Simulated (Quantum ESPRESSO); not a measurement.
## DyAs: which magnetic order is lowest

A self-consistent run ends on one state, which hangs on the start. Several orders of DyAs are started in Quantum ESPRESSO and their energies compared.

Program: Quantum ESPRESSO 7.5. Level of theory: PBE with U = 4.8 eV on Dy f (atomic projectors); plane waves with SSSP 1.3 efficiency PBE potentials, no spin-orbit coupling. Results are calculated unless marked as measured.

## Step 1: Starting point

The structure is cubic, space group Fm-3m (No. 225). Conventional cell: a = 5.780 Å, b = 5.780 Å, c = 5.780 Å, α = 90.00°, β = 90.00°, γ = 90.00°. Nearest to Dy lie 6 As at 2.89 Å. As has 6 Dy at 2.89 Å nearest. Farther neighbours are not listed.

The cell comes from the Crystallography Open Database.

## Step 2: Run 1 (ferro +)

The signs are those of the starting moments on the seeded atoms, the atoms that are given a moment.

pw.in reads:

```
&CONTROL
  calculation = 'scf'
  prefix = 'pwscf'
  outdir = './tmp'
  pseudo_dir = './pseudo'
  disk_io = 'nowf'
/
&SYSTEM
  ibrav = 0
  celldm(1) = 8
  nat = 2
  ntyp = 2
  ecutwfc = 50
  ecutrho = 300
  nbnd = 22
  occupations = 'smearing'
  smearing = 'gaussian'
  degauss = 0.01469973
  nspin = 2
  starting_magnetization(1) = 0.25
  starting_magnetization(2) = 0
/
&ELECTRONS
  conv_thr = 4d-09
  electron_maxstep = 150
  mixing_beta = 0.3
/
ATOMIC_SPECIES
Dy    162.5000 Dy.paw.z_20.atompaw.wentzcovitch.v1.2.upf
As     74.9216 As.pbe-n-rrkjus_psl.0.2.UPF
CELL_PARAMETERS alat
   0.0000000000000    0.6826635625211    0.6826635625211
   0.6826635625211    0.0000000000000    0.6826635625211
   0.6826635625211    0.6826635625211    0.0000000000000
ATOMIC_POSITIONS crystal
Dy      0.0000000000    0.0000000000    0.0000000000
As      0.5000000000    0.5000000000    0.5000000000
K_POINTS automatic
8 8 8 0 0 0
HUBBARD {atomic}
U Dy-4f 4.8000
```

Run with:

```bash
OMP_NUM_THREADS=1 mpirun -n 2 pw.x -nk 2 -in pw.in > pw.out
```

Output:

```text
Program PWSCF v.7.5 starts

     file Dy.paw.z_20.atompaw.wentzcovitch.v1.2.upf: wavefunction(s)  6S 0P 5D 0D 4F 0F renormalized
     Message from routine setup:
     using ibrav=0 with symmetry is DISCOURAGED, use correct ibrav instead

     K-points division:     npool     =       2
     Subspace diagonalization in iterative solution of the eigenvalue problem:

     G-vector sticks info
     --------------------
     sticks:   dense  smooth     PW     G-vecs:    dense   smooth      PW
     Sum        1237     823    253                28571    15593    2685

     Using Slab Decomposition

     bravais-lattice index     =            0
     lattice parameter (alat)  =       8.0000  a.u.
     unit-cell volume          =     325.7768 (a.u.)^3
     number of atoms/cell      =            2
     number of atomic types    =            2
     number of electrons       =        25.00
     number of Kohn-Sham states=           22
     kinetic-energy cutoff     =      50.0000  Ry
     charge density cutoff     =     300.0000  Ry
     scf convergence threshold =      4.0E-09
     mixing beta               =       0.3000
     number of iterations used =            8  plain     mixing
     Exchange-correlation= PBE
                           (   1   4   3   4   0   0   0)
     Hubbard projectors: atomic
     Hubbard parameters of DFT+U (Dudarev formulation) in eV:
     U(Dy-4f) =  4.8000

     Internal variables: lda_plus_u =T, lda_plus_u_kind = 0

     Internal variables: orbital_resolved =F, hub_pot_fix =F, apply_U = F

     celldm(1)=   8.000000  celldm(2)=   0.000000  celldm(3)=   0.000000
     celldm(4)=   0.000000  celldm(5)=   0.000000  celldm(6)=   0.000000

     crystal axes: (cart. coord. in units of alat)
               a(1) = (   0.000000   0.682664   0.682664 )
               a(2) = (   0.682664   0.000000   0.682664 )
               a(3) = (   0.682664   0.682664   0.000000 )

     reciprocal axes: (cart. coord. in units 2 pi/alat)
               b(1) = ( -0.732425  0.732425  0.732425 )
               b(2) = (  0.732425 -0.732425  0.732425 )
               b(3) = (  0.732425  0.732425 -0.732425 )

     PseudoPot. # 1 for Dy read from file:
     Dy.paw.z_20.atompaw.wentzcovitch.v1.2.upf
     Pseudo is Projector augmented-wave + core cor, Zval = 20.0
     Generated using ATOMPAW code
     Shape of augmentation charge: BESSEL
     Using radial grid of 1112 points,  8 beta functions with:
                l(1) =   0
                l(2) =   0
                l(3) =   1
                l(4) =   1
                l(5) =   2
                l(6) =   2
                l(7) =   3
                l(8) =   3
     Q(r) pseudized with 0 coefficients

     PseudoPot. # 2 for As read from file:
     As.pbe-n-rrkjus_psl.0.2.UPF
     Pseudo is Ultrasoft + core correction, Zval =  5.0
     Generated using "atomic" code by A. Dal Corso  v.5.0.99 svn rev. 10869
     Using radial grid of 1209 points,  4 beta functions with:
                l(1) =   0
                l(2) =   0
                l(3) =   1
                l(4) =   1
     Q(r) pseudized with 0 coefficients

     atomic species   valence    mass     pseudopotential
     Dy               20.00   162.50000     Dy( 1.00)
     As                5.00    74.92160     As( 1.00)

     Starting magnetic structure
     atomic species   magnetization
     Dy              0.250
     As              0.000

     48 Sym. Ops., with inversion, found

   Cartesian axes

     site n.     atom                  positions (alat units)
         1        Dy     tau(   1) = (   0.0000000   0.0000000   0.0000000  )
         2        As     tau(   2) = (   0.6826636   0.6826636   0.6826636  )

     number of k points=    29  Gaussian smearing, width (Ry)=  0.0147
                       cart. coord. in units 2pi/alat
        k(    1) = (   0.0000000   0.0000000   0.0000000), wk =   0.0019531
        k(    2) = (   0.0915532   0.0915532  -0.0915532), wk =   0.0156250
        k(    3) = (   0.1831063   0.1831063  -0.1831063), wk =   0.0156250
        k(    4) = (   0.2746595   0.2746595  -0.2746595), wk =   0.0156250
        k(    5) = (  -0.3662126  -0.3662126   0.3662126), wk =   0.0078125
        [... 24 further k-points ...]

     Dense  grid:    28571 G-vectors     FFT dimensions: (  45,  45,  45)

     Smooth grid:    15593 G-vectors     FFT dimensions: (  36,  36,  36)

     Generating pointlists ...
     new r_m :   0.2816 (alat units)  2.2528 (a.u.) for type    1
     new r_m :   0.2816 (alat units)  2.2528 (a.u.) for type    2

     Initial potential from superposition of free atoms

     starting charge      24.9959, renormalised to      25.0000

     STARTING HUBBARD OCCUPATIONS:

     =================== HUBBARD OCCUPATIONS ===================
     ------------------------ ATOM    1 ------------------------
     Tr[ns(  1)] (up, down, total) =   7.00000  2.00000  9.00000
     Atomic magnetic moment for atom   1 =   5.00000
     [... lines left out ...]
     Number of occupied Hubbard levels =    9.0000

     Atomic wfc used for Hubbard projectors are NOT orthogonalized

     Starting wfcs are   36 randomized atomic wfcs
     Checking if some PAW data can be deallocated...

     Self-consistent Calculation

     iteration #  1     ecut=    50.00 Ry     beta= 0.30
     Davidson diagonalization with overlap
     ethr =  1.00E-02,  avg # of iterations =  6.3

     =================== HUBBARD OCCUPATIONS ===================
     ------------------------ ATOM    1 ------------------------
     Tr[ns(  1)] (up, down, total) =   7.01021  2.23494  9.24515
     Atomic magnetic moment for atom   1 =   4.77526
     [... lines left out ...]
     Number of occupied Hubbard levels =    9.2451

     Threshold (ethr) on eigenvalues was too large:
     Diagonalizing with lowered threshold

     Davidson diagonalization with overlap
     ethr =  5.22E-04,  avg # of iterations =  2.2

     total energy              =    -795.34817680 Ry
     estimated scf accuracy    <       0.12852743 Ry

     total magnetization       =     5.00 Bohr mag/cell
     absolute magnetization    =     5.06 Bohr mag/cell

     iteration #  2     ecut=    50.00 Ry     beta= 0.30
     Davidson diagonalization with overlap
     ethr =  5.14E-04,  avg # of iterations =  1.8

     total energy              =    -795.41216273 Ry
     estimated scf accuracy    <       0.16333320 Ry

     total magnetization       =     4.95 Bohr mag/cell
     absolute magnetization    =     4.99 Bohr mag/cell

     iteration #  3     ecut=    50.00 Ry     beta= 0.30
     Davidson diagonalization with overlap
     ethr =  5.14E-04,  avg # of iterations =  1.0

     total energy              =    -795.54866809 Ry
     estimated scf accuracy    <       0.13526316 Ry

     total magnetization       =     4.94 Bohr mag/cell
     absolute magnetization    =     4.99 Bohr mag/cell

     [... further iterations left out ...]

     iteration # 10     ecut=    50.00 Ry     beta= 0.30
     Davidson diagonalization with overlap
     ethr =  1.92E-09,  avg # of iterations =  2.6

     total energy              =    -795.56434515 Ry
     estimated scf accuracy    <       0.00000242 Ry

     total magnetization       =     4.78 Bohr mag/cell
     absolute magnetization    =     4.79 Bohr mag/cell

     iteration # 11     ecut=    50.00 Ry     beta= 0.30
     Davidson diagonalization with overlap
     ethr =  1.92E-09,  avg # of iterations =  2.0

     total energy              =    -795.56434539 Ry
     estimated scf accuracy    <          8.7E-09 Ry

     total magnetization       =     4.78 Bohr mag/cell
     absolute magnetization    =     4.79 Bohr mag/cell

     iteration # 12     ecut=    50.00 Ry     beta= 0.30
     Davidson diagonalization with overlap
     ethr =  3.48E-11,  avg # of iterations =  3.3

     total energy              =    -795.56434540 Ry
     estimated scf accuracy    <          6.9E-09 Ry

     total magnetization       =     4.79 Bohr mag/cell
     absolute magnetization    =     4.79 Bohr mag/cell

     iteration # 13     ecut=    50.00 Ry     beta= 0.30
     Davidson diagonalization with overlap
     ethr =  2.75E-11,  avg # of iterations =  2.1

     Magnetic moment per site  (integrated on atomic sphere of radius R)
     atom   1 (R=0.282)  charge= 17.5609  magn=  4.6692
     atom   2 (R=0.282)  charge=  3.8598  magn=  0.0260

     End of self-consistent calculation

     =================== HUBBARD OCCUPATIONS ===================
     ------------------------ ATOM    1 ------------------------
     Tr[ns(  1)] (up, down, total) =   7.00467  2.38419  9.38887
     Atomic magnetic moment for atom   1 =   4.62048
     [... lines left out ...]
     Number of occupied Hubbard levels =    9.3889

     [... lines left out ...]
     the Fermi energy is    10.7762 ev

!    total energy              =    -795.56434540 Ry
     estimated scf accuracy    <          4.4E-10 Ry
     smearing contrib. (-TS)   =      -0.00637515 Ry
     internal energy E=F+TS    =    -795.55797025 Ry

     The total energy is F=E-TS. E is the sum of the following terms:
     one-electron contribution =    -182.76185271 Ry
     hartree contribution      =     102.36522868 Ry
     xc contribution           =     -37.40233837 Ry
     ewald contribution        =    -198.35108733 Ry
     Hubbard energy            =       0.08768005 Ry
     one-center paw contrib.   =    -479.49560057 Ry

     total magnetization       =     4.79 Bohr mag/cell
     absolute magnetization    =     4.79 Bohr mag/cell

     convergence has been achieved in  13 iterations

=------------------------------------------------------------------------------=
   JOB DONE.
=------------------------------------------------------------------------------=
```

Wall time 44 s (2 MPI ranks of Arm Neoverse V2, shared host); peak memory 0.46 GiB.

Spin moment in the atom's sphere by atom:

```csv
atom,spin moment in the atom's sphere (μB)
Dy1,4.67
As2,0.03
```

Numbers from this step:

| Item | Value |
| --- | --- |
| smearing term TS | 0.08674 eV |
| magnetization | 4.785 μB |
| absolute magnetization | 4.787 μB |
| final state | ferromagnetic |

Spin density in the ac plane of the conventional cell at fractional y = 0.000, with atoms of Dy and As within 0.2 Å of it.

Values in e/Å³, 16 rows by 16 columns, each cell a mean:
```
5.3 2.5 0.3 0.0 0.0 0.0 0.0 0.0 0.0 0.0 0.0 0.0 0.0 0.0 1.1 4.3
1.3 0.7 0.1 0.0 0.0 0.0 0.0 0.0 0.0 0.0 0.0 0.0 0.0 0.0 0.3 1.1
0.0 0.0 0.0 0.0 0.0 0.0 0.0 0.0 0.0 0.0 0.0 0.0 0.0 0.0 0.0 0.0
0.0 0.0 0.0 0.0 0.0 0.0 0.0 0.0 0.0 0.0 0.0 0.0 0.0 0.0 0.0 0.0
0.0 0.0 0.0 0.0 0.0 0.0 0.0 0.0 0.0 0.0 0.0 0.0 0.0 0.0 0.0 0.0
0.0 0.0 0.0 0.0 0.0 0.0 0.1 0.3 0.3 0.2 0.0 0.0 0.0 0.0 0.0 0.0
0.0 0.0 0.0 0.0 0.0 0.0 0.7 2.5 3.0 1.5 0.2 0.0 0.0 0.0 0.0 0.0
0.0 0.0 0.0 0.0 0.0 0.0 1.3 5.3 6.7 3.0 0.3 0.0 0.0 0.0 0.0 0.0
0.0 0.0 0.0 0.0 0.0 0.0 1.1 4.3 5.3 2.5 0.3 0.0 0.0 0.0 0.0 0.0
0.0 0.0 0.0 0.0 0.0 0.0 0.3 1.1 1.3 0.7 0.1 0.0 0.0 0.0 0.0 0.0
0.0 0.0 0.0 0.0 0.0 0.0 0.0 0.0 0.0 0.0 0.0 0.0 0.0 0.0 0.0 0.0
0.0 0.0 0.0 0.0 0.0 0.0 0.0 0.0 0.0 0.0 0.0 0.0 0.0 0.0 0.0 0.0
0.0 0.0 0.0 0.0 0.0 0.0 0.0 0.0 0.0 0.0 0.0 0.0 0.0 0.0 0.0 0.0
0.3 0.2 0.0 0.0 0.0 0.0 0.0 0.0 0.0 0.0 0.0 0.0 0.0 0.0 0.1 0.3
3.0 1.5 0.2 0.0 0.0 0.0 0.0 0.0 0.0 0.0 0.0 0.0 0.0 0.0 0.7 2.5
6.7 3.0 0.3 0.0 0.0 0.0 0.0 0.0 0.0 0.0 0.0 0.0 0.0 0.0 1.3 5.3
```
Columns run along a (5.8 Å), rows up along c (5.8 Å), edges of the conventional cell, whose origin can differ from the input's. Atoms in or near the plane, at fractional coordinates: Dy at (0.00, 0.00), Dy at (0.50, 0.50), As at (0.50, 0.00), As at (0.00, 0.50).

Valence density in the ac plane of the conventional cell at fractional y = 0.000, with atoms of Dy and As within 0.2 Å of it. It is the smooth field of the valence electrons, not physical close to the nuclei.

Values in e/Å³, 16 rows by 16 columns, each cell a mean:
```
14  7  2  0  0  0  1  0  0  0  1  0  0  1  4 11
 5  3  1  0  0  0  1  1  1  1  0  0  0  0  1  4
 1  1  0  0  0  0  0  0  0  0  0  0  0  0  0  1
 0  0  0  0  0  0  0  0  0  0  0  0  0  0  0  0
 0  0  0  0  0  0  0  0  0  0  0  0  0  0  0  0
 1  0  0  0  0  0  1  2  2  1  0  0  0  0  0  1
 0  1  0  0  0  1  3  7  9  5  1  0  0  0  1  0
 1  0  1  0  0  1  5 14 17  9  2  0  0  0  1  0
 0  0  1  0  0  1  4 11 14  7  2  0  0  0  1  0
 1  1  0  0  0  0  1  4  5  3  1  0  0  0  1  1
 0  0  0  0  0  0  0  1  1  1  0  0  0  0  0  0
 0  0  0  0  0  0  0  0  0  0  0  0  0  0  0  0
 0  0  0  0  0  0  0  0  0  0  0  0  0  0  0  0
 2  1  0  0  0  0  0  1  1  0  0  0  0  0  1  2
 9  5  1  0  0  0  1  0  0  1  0  0  0  1  3  7
17  9  2  0  0  0  1  0  1  0  1  0  0  1  5 14
```
Columns run along a (5.8 Å), rows up along c (5.8 Å), edges of the conventional cell, whose origin can differ from the input's. Atoms in or near the plane, at fractional coordinates: Dy at (0.00, 0.00), Dy at (0.50, 0.50), As at (0.50, 0.00), As at (0.00, 0.50).

[end of part 1 of 3]

[Logs and program files are shortened in this print: banners, set-up blocks, solver, clock and traceback lines can be left out without a mark of their own.]

[Logs are printed without paths, hosts, clocks, repeated set-up lines and the standing remarks that a program may print on its own settings, such as how far it seeks lower states.]

[Hosts, paths, dates, database ids (printed as entryN), source tags and the programs' standing remarks are cut or masked in the printed files.]

[Where a cell is said to come from a database of computed structures, the database is the Materials Project.]
